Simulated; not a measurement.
# Cd (P6_3/mmc): ballistic conductance

Is Cd (P6_3/mmc) a good ballistic conductor?

Main program and level: unnamed code; plane-wave DFT, PBE, PAW files; ballistic transport by layer matching (Landauer), zero bias.

**1. The starting structure**

The structure is hexagonal, space group P6_3/mmc (No. 194). Conventional cell: a = 2.979 Å, b = 2.979 Å, c = 5.618 Å, α = 90.00°, β = 90.00°, γ = 120.00°. Nearest to Cd lie 12 Cd at 2.98 to 3.29 Å.

As a file:

```cif
data_structure
_symmetry_space_group_name_H-M 'P6_3/mmc'
_symmetry_Int_Tables_number 194
_cell_length_a 2.9789
_cell_length_b 2.9789
_cell_length_c 5.6177
_cell_angle_alpha 90.000
_cell_angle_beta 90.000
_cell_angle_gamma 120.000
_cell_volume 43.17
loop_
_atom_site_label
_atom_site_type_symbol
_atom_site_symmetry_multiplicity
_atom_site_Wyckoff_symbol
_atom_site_fract_x
_atom_site_fract_y
_atom_site_fract_z
_atom_site_occupancy
Cd1 Cd 2 c 0.33333 0.66667 0.25000 1
```

**2. Ground state**

A single point of the primitive cell comes first: the pressure and the density of states show where the cell and the Fermi level stand, and the states by energy give velocity sums over the whole Fermi surface.

input.yaml

```yaml
crystal:
  lattice:
    - [2.97887, 0.0, 0.0]
    - [-1.489435, 2.5797770946, 0.0]
    - [0.0, 0.0, 5.61765]
  atoms:
    - { symbol: Cd, position: [0.3333333333, 0.6666666667, 0.25] }
    - { symbol: Cd, position: [0.6666666667, 0.3333333333, 0.75] }
hamiltonian:
  xc: pbe
scf:
  occupations: { method: fermi_dirac, width: 0.1 }
kpoints:
  mp_grid: { grid: [16, 16, 7] }
output:
  states_by_energy: { minimum_broadening: 0.025 }
  dos: { projected: false, e_range: [-8, 6], de: 0.05 }
  forces: true
  stress: true
```

On the command line:

```sh
dft run input.yaml --threads 4 --pin off --max-ram 14336MiB --backend cpu --events-out ev --progress --plain --runs-dir out
```

Numbers of over 12 decimals in the logs are rounded to 6 here.

Output:

```text
Engine: dft, aarch64-unknown-linux-gnu
Pseudopotentials: kind: paw
Pseudopotential: Cd, paw, valence charge 20, recommended cutoff 420 eV (normal), Cd.paw
Functional definition: PBE
  parameter kappa = 0.804
  parameter beta = 0.066725
  exchange = pbe_x(kappa = kappa, mu = beta*pi^2/3)
  correlation = pbe_c(beta = beta)
Crystal: 2 atoms, lattice volume = 43.171 Å³
Basis set: ecut = 420 eV, 835 PW (Γ), exchange–correlation on 40×40×80 points (8 copies of the dense FFT grid, shifted against one another)
Bands: 24, of which v1, the nominal top of the filled ones, is band 20 counted from 1 (19 counted from 0)
Symmetry: 24 space group operations
Space group: P63/mmc (ITA 194), of the structure as read, at distance tolerance 3.5e-5 Å
k-points: 120 of 1792
Non-local potential: Cd, projectors of the file, l = 0: 3, l = 1: 2, l = 2: 2, l = 3: 1
PAW form: soft (Blöchl's): semilocal exchange-correlation on the pseudo side does not see the compensation charge
PAW one-centre angular grid: Cd, 590 points (default); XC on 64 Gauss nodes
Initial density: superposition of atomic densities (neutral atoms: chi_scale 0, normalization atom), corrected by the library's trained network
Initial wavefunctions: pseudopotential atomic-orbital guess
Functional: x = pbe(κ = 0.804, μ = 0.219515), c = pbe(β = 0.066725)
SCF iter   1: F=—  HF=-16508.895899 eV  |F-HF|=—  |Δ(HF+E_count)|=         —  Δρ=7.63e-4  dr2=2.52e-4  ethr=1.77e-3  ⟨swp⟩=5.6  Hψ=11011  notcnv=0
preconditioner: auto → Kerker (q_TF=auto, 2.694 Å⁻¹)  [metal: Δε(μ)=0.034 eV  Ē_g=13.284 eV  σ=0.100 eV  W_gap=0.08  n_scr=22 (ndim 8)  ℏωp=27.7 eV  f_vac=0.000  D(μ)=0.53/eV (n_scr^D=2)]
SCF iter   2: F=—  HF=-16508.896452 eV  |F-HF|=—  |Δ(HF+E_count)|=   5.53e-4  Δρ=5.06e-4  dr2=1.23e-4  ethr=6.29e-7  ⟨swp⟩=2.7  Hψ=6160  notcnv=0
SCF iter   3: F=—  HF=-16508.896470 eV  |F-HF|=—  |Δ(HF+E_count)|=   1.84e-5  Δρ=8.41e-5  dr2=4.00e-6  ethr=3.07e-7  ⟨swp⟩=2.9  Hψ=4322  notcnv=0
SCF iter   4: F=—  HF=-16508.896485 eV  |F-HF|=—  |Δ(HF+E_count)|=   1.52e-5  Δρ=5.08e-5  dr2=5.69e-7  ethr=1.00e-8  ⟨swp⟩=2.0  Hψ=4329  notcnv=0
iter 5 did not close the SCF: its close was put off for the readings that it lacked (scf_convergence_deferred on its scf_iter line)
SCF iter   5: F=-16508.896485 eV  HF=-16508.896485 eV  |F-HF|=6.47e-8  |Δ(HF+E_count)|=   6.02e-8  Δρ=1.30e-5  dr2=3.04e-8  ethr=1.42e-9  ⟨swp⟩=2.0  Hψ=4902  notcnv=0
SCF iter   6: F=-16508.896485 eV  HF=-16508.896485 eV  |F-HF|=8.48e-10  |Δ(HF+E_count)|=   6.89e-8  Δρ=2.27e-6  dr2=1.71e-9  ethr=7.61e-11  ⟨swp⟩=2.0  Hψ=8801  notcnv=0
SCF 1 converged in 6 iterations: F = -16508.896485 eV  dr2 = 1.71e-9
  greatest PAW one-centre occupation: 1.000 electrons in one spin orbital (limit 2), on the Cd atom at site 1 (counted from 0), in its partial waves of l = 0
NSCF: frozen V_eff on 8 k-points
SCF converged after 6 iterations
Free energy (F): -16508.896485 eV
Harris-Foulkes:  -16508.896485 eV  (|F-HF|=8.48e-10)
Internal energy: -16508.879155 eV  (E = F + TS)
E sigma→0 (E₀):  -16508.887820 eV
Entropy (-TS):   -0.017330 eV (-8.665 meV/atom)
Fermi energy:    14.726138 eV
--- Per-component energies (eV) ---
  E_band       = -789.057509
  E_kinetic    = 1009.967209
  E_local      = -5877.356625  (includes V_loc(G=0)·N_el)
  E_nonlocal   = 63.957491
  E_hartree    = 2767.640237
  E_xc         = -354.702425
  E_vxc        = -444.970025  (∫ρ·V_xc dr)
  E_paw        = -8163.752662  (= ΣΔE_a)
  E_vpaw       = -1075.937836  (= ΣTr[D̂ρ^β])
  E_aug_tail   = 0.000029  (compensation charges beyond the density's cutoff)
  E_ewald      = -5954.632409
  E_smearing   = -0.017330  (= −TS)
  E_closure    = -0.000000  (closes the sum)
  Σ components = -16508.896485   (vs F -16508.896485, Δ=0.00e0)
--- Forces (eV/Å), atoms counted from 1 ---
  atom   1  Cd    -0.00000000     0.00000000     0.00000000
  atom   2  Cd     0.00000000    -0.00000000    -0.00000000
  max |Σ_I F_I| component: 9.25e-18 eV/Å
--- Stress (GPa, compression-positive) ---
        3.351220      -0.000000       0.000000
        0.000000       3.351220       0.000000
        0.000000       0.000000       2.093192
  P = ⅓ Tr σ = 2.9319 GPa (29.319 kbar)
--- Band table (eV; the first three rows and the last of 120) ---
  k-point 0: bands = [... 16 lower, 5.9749, 6.2267, 6.2267, 11.6658, 11.6840, 25.0360, 28.4408, 29.3936]
  k-point 1: bands = [... 16 lower, 5.9910, 6.2171, 6.2171, 10.1654, 13.3828, 23.8813, 28.4533, 29.4715]
  k-point 2: bands = [... 16 lower, 6.1890, 6.1890, 6.3333, 8.8670, 15.2732, 21.7544, 28.4897, 29.1680]
  k-point 119: bands = [... 16 lower, 6.1948, 6.2238, 14.7466, 15.4234, 16.2658, 16.6364, 16.9467, 17.3729]
```

Elapsed: 2.5 min, on 4 threads of Arm Neoverse V1, shared host; peak memory 1.3 GiB; 9.3 min of CPU time.

In the SCF lines HF is the Harris–Foulkes energy and dr2 the Hartree energy of the density residual, in eV; the loop may stop once dr2 is under the threshold and the program's other checks hold. Hψ counts applications of the Hamiltonian.

Numbers from this step:

```yaml
free_energy: -16508.8965 eV
energy_at_zero_smearing: -16508.8878 eV
fermi_energy: 14.73 eV
pressure: 2.932 GPa
```

The density of states has structure finer than the step of the table below, so its rows give means over 0.25 eV, whole bins alone (the curve runs from -8 to 3.95 eV). Peaks (eV: height): -1.250: 0.829, 1.450: 1.07, 2.700: 1.08.

Cut short of the highest computed levels, where the bands run out. The density of states by energy, zero at the Fermi level; means over each step:

```
energy (eV)  density of states (states/eV a cell)
      -7.75                                 0.246
      -7.50                                 0.271
      -7.25                                 0.269
      -7.00                                 0.274
      -6.75                                 0.316
      -6.50                                 0.333
      -6.25                                 0.352
      -6.00                                 0.372
      -5.75                                 0.390
      -5.50                                 0.404
      -5.25                                 0.422
      -5.00                                 0.440
      -4.75                                 0.455
      -4.50                                 0.471
      -4.25                                 0.489
      -4.00                                 0.506
      -3.75                                 0.524
      -3.50                                 0.545
      -3.25                                 0.569
      -3.00                                 0.592
      -2.75                                 0.631
      -2.50                                 0.643
      -2.25                                 0.623
      -2.00                                 0.648
      -1.75                                 0.605
      -1.50                                 0.690
      -1.25                                 0.770
      -1.00                                 0.633
      -0.75                                 0.641
      -0.50                                 0.635
      -0.25                                 0.527
       0.00                                 0.420
       0.25                                 0.435
       0.50                                 0.566
       0.75                                 0.742
       1.00                                 0.774
       1.25                                 0.879
       1.50                                  1.02
       1.75                                 0.886
       2.00                                 0.805
       2.25                                 0.820
       2.50                                 0.924
       2.75                                  1.06
       3.00                                 0.964
       3.25                                 0.897
       3.50                                 0.777
       3.75                                 0.774
```

The pressure of 2.9 GPa shows that this functional would expand the cell, by an amount that the stiffness sets; the lattice is kept as given.

**3. Current along the normal of (001)**

The cell is set up so that its first two vectors span the (001) plane. A perfect crystal passes every channel, so the count of right-moving states at the Fermi level is the result. The mesh across the current, 32×32, is finer than the density's, because channels open and close sharply across the zone. Energies from -0.27 to 0.27 eV in steps of 0.036 eV cover the slope of the Fermi function at 300 K, so the program can form a conductance.

input.yaml

```yaml
crystal:
  lattice:
    - [2.97887, 0.0, 0.0]
    - [-1.489435, 2.5797770946, 0.0]
    - [0.0, 0.0, 5.61765]
  atoms:
    - { symbol: Cd, position: [0.6666666667, 0.3333333333, 0.25] }
    - { symbol: Cd, position: [0.3333333333, 0.6666666667, 0.75] }
hamiltonian:
  xc: pbe
scf:
  occupations: { method: fermi_dirac, width: 0.1 }
kpoints:
  mp_grid: { grid: [15, 15, 7] }
output:
  transmission:
    leads: [[0, 0]]
    kmesh: [32, 32]
    e_range: [-0.27, 0.27]
    de: 0.036
```

Output:

```text
[...]
Crystal: 2 atoms, lattice volume = 43.171 Å³
Basis set: ecut = 420 eV, 835 PW (Γ)
Bands: 24, of which v1, the nominal top of the filled ones, is band 20 counted from 1 (19 counted from 0)
Symmetry: 24 space group operations
[...]
k-points: 108 of 1575
[...]
SCF iter   1: F=—  HF=-16508.897852 eV  |F-HF|=—  |Δ(HF+E_count)|=         —  Δρ=8.38e-4  dr2=3.30e-4  ethr=1.77e-3  ⟨swp⟩=5.5  Hψ=9903  notcnv=0
[...]
SCF iter   6: F=-16508.898379 eV  HF=-16508.898379 eV  |F-HF|=8.77e-10  |Δ(HF+E_count)|=   6.11e-8  Δρ=2.31e-6  dr2=1.57e-9  ethr=9.66e-11  ⟨swp⟩=1.0  Hψ=6951  notcnv=0
SCF 1 converged in 6 iterations: F = -16508.898379 eV  dr2 = 1.57e-9
[...]
transmission: 77 of 714 steps passed
transmission: 147 of 714 steps passed
[...]
transmission: 714 of 714 steps passed
SCF converged after 6 iterations
Free energy (F): -16508.898379 eV
[...]
Internal energy: -16508.883453 eV  (E = F + TS)
E sigma→0 (E₀):  -16508.890916 eV
Entropy (-TS):   -0.014926 eV (-7.463 meV/atom)
Fermi energy:    14.783772 eV
[...]
--- Band table (eV; the first three rows and the last of 108) ---
  k-point 0: bands = [... 16 lower, 5.9750, 6.2268, 6.2268, 11.6668, 11.6838, 25.0361, 28.4396, 29.3941]
  k-point 1: bands = [... 16 lower, 5.9912, 6.2173, 6.2173, 10.1658, 13.3831, 23.8814, 28.4522, 29.4719]
  k-point 2: bands = [... 16 lower, 6.1891, 6.1891, 6.3338, 8.8674, 15.2735, 21.7546, 28.4886, 29.1669]
  k-point 107: bands = [... 16 lower, 6.2009, 6.2009, 15.5834, 15.5834, 16.1982, 16.4554, 16.4554, 16.9480]
--- Transmission ---
  basis      : 61 plane waves across, 7 finite elements along
  points     : 102, standing for a mesh of 32 x 32
  filling    : by the input's occupations and mesh, since the crystals that have channels conduct as metals do. If one of these is a semiconductor, that mesh has misplaced its level
  energies   : 16 from -0.270000 to 0.270000 eV about the Fermi level, 0.036000 eV apart; the leads are filled to 0.000000 eV, and channels, transmission and decay are at 0.018000 eV
  crystal 0  : Cd2, at the sites [0, 0], period 5.6177 Å: whole cells are its period
    offset         : up to 0.0000 Å between an atom of the period and one for which it stands
    filled         : 36.0 meV over the level at which it is neutral
    channels       : 6.103516e-1 a spin
    conductance    : 6.2522e14 S/m² at 300 K; may be off by some 0.0 % by where its bands' edges are placed, 7.8 % from the k-mesh, 0.5 % from the distance to neutral
    slowest decay  : 0.0073 /Å at (0.3125, 0.0000)
```

Wall time 17 s (4 threads); peak memory 0.36 GiB.

This step gave:

```yaml
free_energy: -16508.8984 eV
energy_at_zero_smearing: -16508.8909 eV
fermi_energy: 14.78 eV
cell_area: 7.685 Å²
ballistic_conductance_of_the_lead: 6.25e14 S/m²
estimated_errors_of_the_lead_s_conductance: 0, 7.8, 0.5 % (band edges, k-mesh, distance from neutral)
lead_conductance_per_cell: 0.6201 G₀
```

Per spin. Open channels, zone mean, lead against energy, zero at the Fermi level:

```
energy (eV)  open channels, zone mean, lead
     -0.270                           0.657
     -0.234                           0.651
     -0.198                           0.628
     -0.162                           0.616
     -0.126                           0.622
     -0.090                           0.610
     -0.054                           0.604
     -0.018                           0.616
      0.018                           0.610
      0.054                           0.628
      0.090                           0.628
      0.126                           0.663
      0.162                           0.710
      0.198                           0.710
      0.234                           0.722
      0.270                           0.728
```

Open channels over k1 and k2. At -0.0180 eV from the Fermi level (the log's summary may quote the solved energy on the other side of it).

Values, 12 rows by 16 columns, each cell a mean:
```
0.00 0.00 0.56 0.38 0.38 0.38 0.38 0.19 0.00 0.00 0.00 0.56 1.13 1.13 0.00 0.00
0.69 0.19 0.00 0.06 0.50 0.50 0.50 0.13 0.00 0.38 0.44 0.50 1.81 1.69 1.25 0.50
1.00 0.00 0.19 0.87 1.00 1.00 1.00 1.00 0.75 0.38 0.12 0.81 1.00 1.50 1.56 1.00
1.00 0.00 0.50 1.00 1.00 1.00 1.00 1.00 1.00 1.00 0.81 0.12 0.56 1.00 0.00 0.56
0.50 0.06 0.44 1.00 1.00 1.00 1.00 1.00 1.00 1.00 1.00 0.94 0.25 0.31 0.25 0.00
0.00 0.12 0.00 0.81 1.00 1.00 1.00 1.00 1.00 1.00 1.00 1.00 0.88 0.00 0.12 0.00
0.00 0.00 0.31 0.19 1.00 1.00 1.00 1.00 1.00 1.00 1.00 1.00 1.00 0.62 0.00 0.31
0.31 0.00 0.50 0.31 0.31 0.94 1.00 1.00 1.00 1.00 1.00 1.00 1.00 1.00 0.00 0.50
1.00 0.75 1.06 1.00 0.56 0.12 0.81 1.00 1.00 1.00 1.00 1.00 1.00 1.00 0.00 0.50
1.00 1.12 1.81 1.25 1.12 0.81 0.12 0.19 0.56 0.88 1.00 1.00 0.88 0.19 0.00 0.50
0.12 0.19 1.44 1.31 1.06 0.12 0.25 0.19 0.00 0.12 0.12 0.12 0.06 0.00 0.06 0.44
0.00 0.00 0.50 1.00 1.00 0.56 0.00 0.00 0.00 0.31 0.56 0.75 0.75 0.75 0.31 0.00
```
Columns: k1 (b1) from -0.5 to 0.469; rows upwards: k2 (b2) from -0.5 to 0.469.

K parallel (0, 0); listed up to 1.5 Å⁻¹. The Im kz of the slowest decaying states by energy, zero at the Fermi level:

```
energy (eV)  Im kz of the slowest decaying states (Å⁻¹)
     -0.270                                        1.41
     -0.234                                        1.41
     -0.198                                        1.41
     -0.162                                        1.41
     -0.126                                        1.41
     -0.090                                        1.41
     -0.054                                        1.41
     -0.018                                        1.41
      0.018                                        1.41
      0.054                                        1.41
      0.090                                        1.41
      0.126                                        1.41
      0.162                                        1.41
      0.198                                        1.41
      0.234                                        1.41
      0.270                                        1.41
```

The program's largest error estimate for it is 7.8 %, from the k-mesh.

By hand: G/A = G0 N/A = 7.748×10⁻⁵ S × 0.6201 / 7.685×10⁻²⁰ m² = 0.625×10¹⁵ S/m², with N the thermal mean of the channels per spin.

[end of part 1 of 3]

[Logs are printed without paths, hosts, clocks, repeated set-up lines and the standing remarks that a program may print on its own settings, such as how far it seeks lower states.]

[Hosts, paths, dates, database ids (printed as entryN), source tags and the programs' standing remarks are cut or masked in the printed files.]
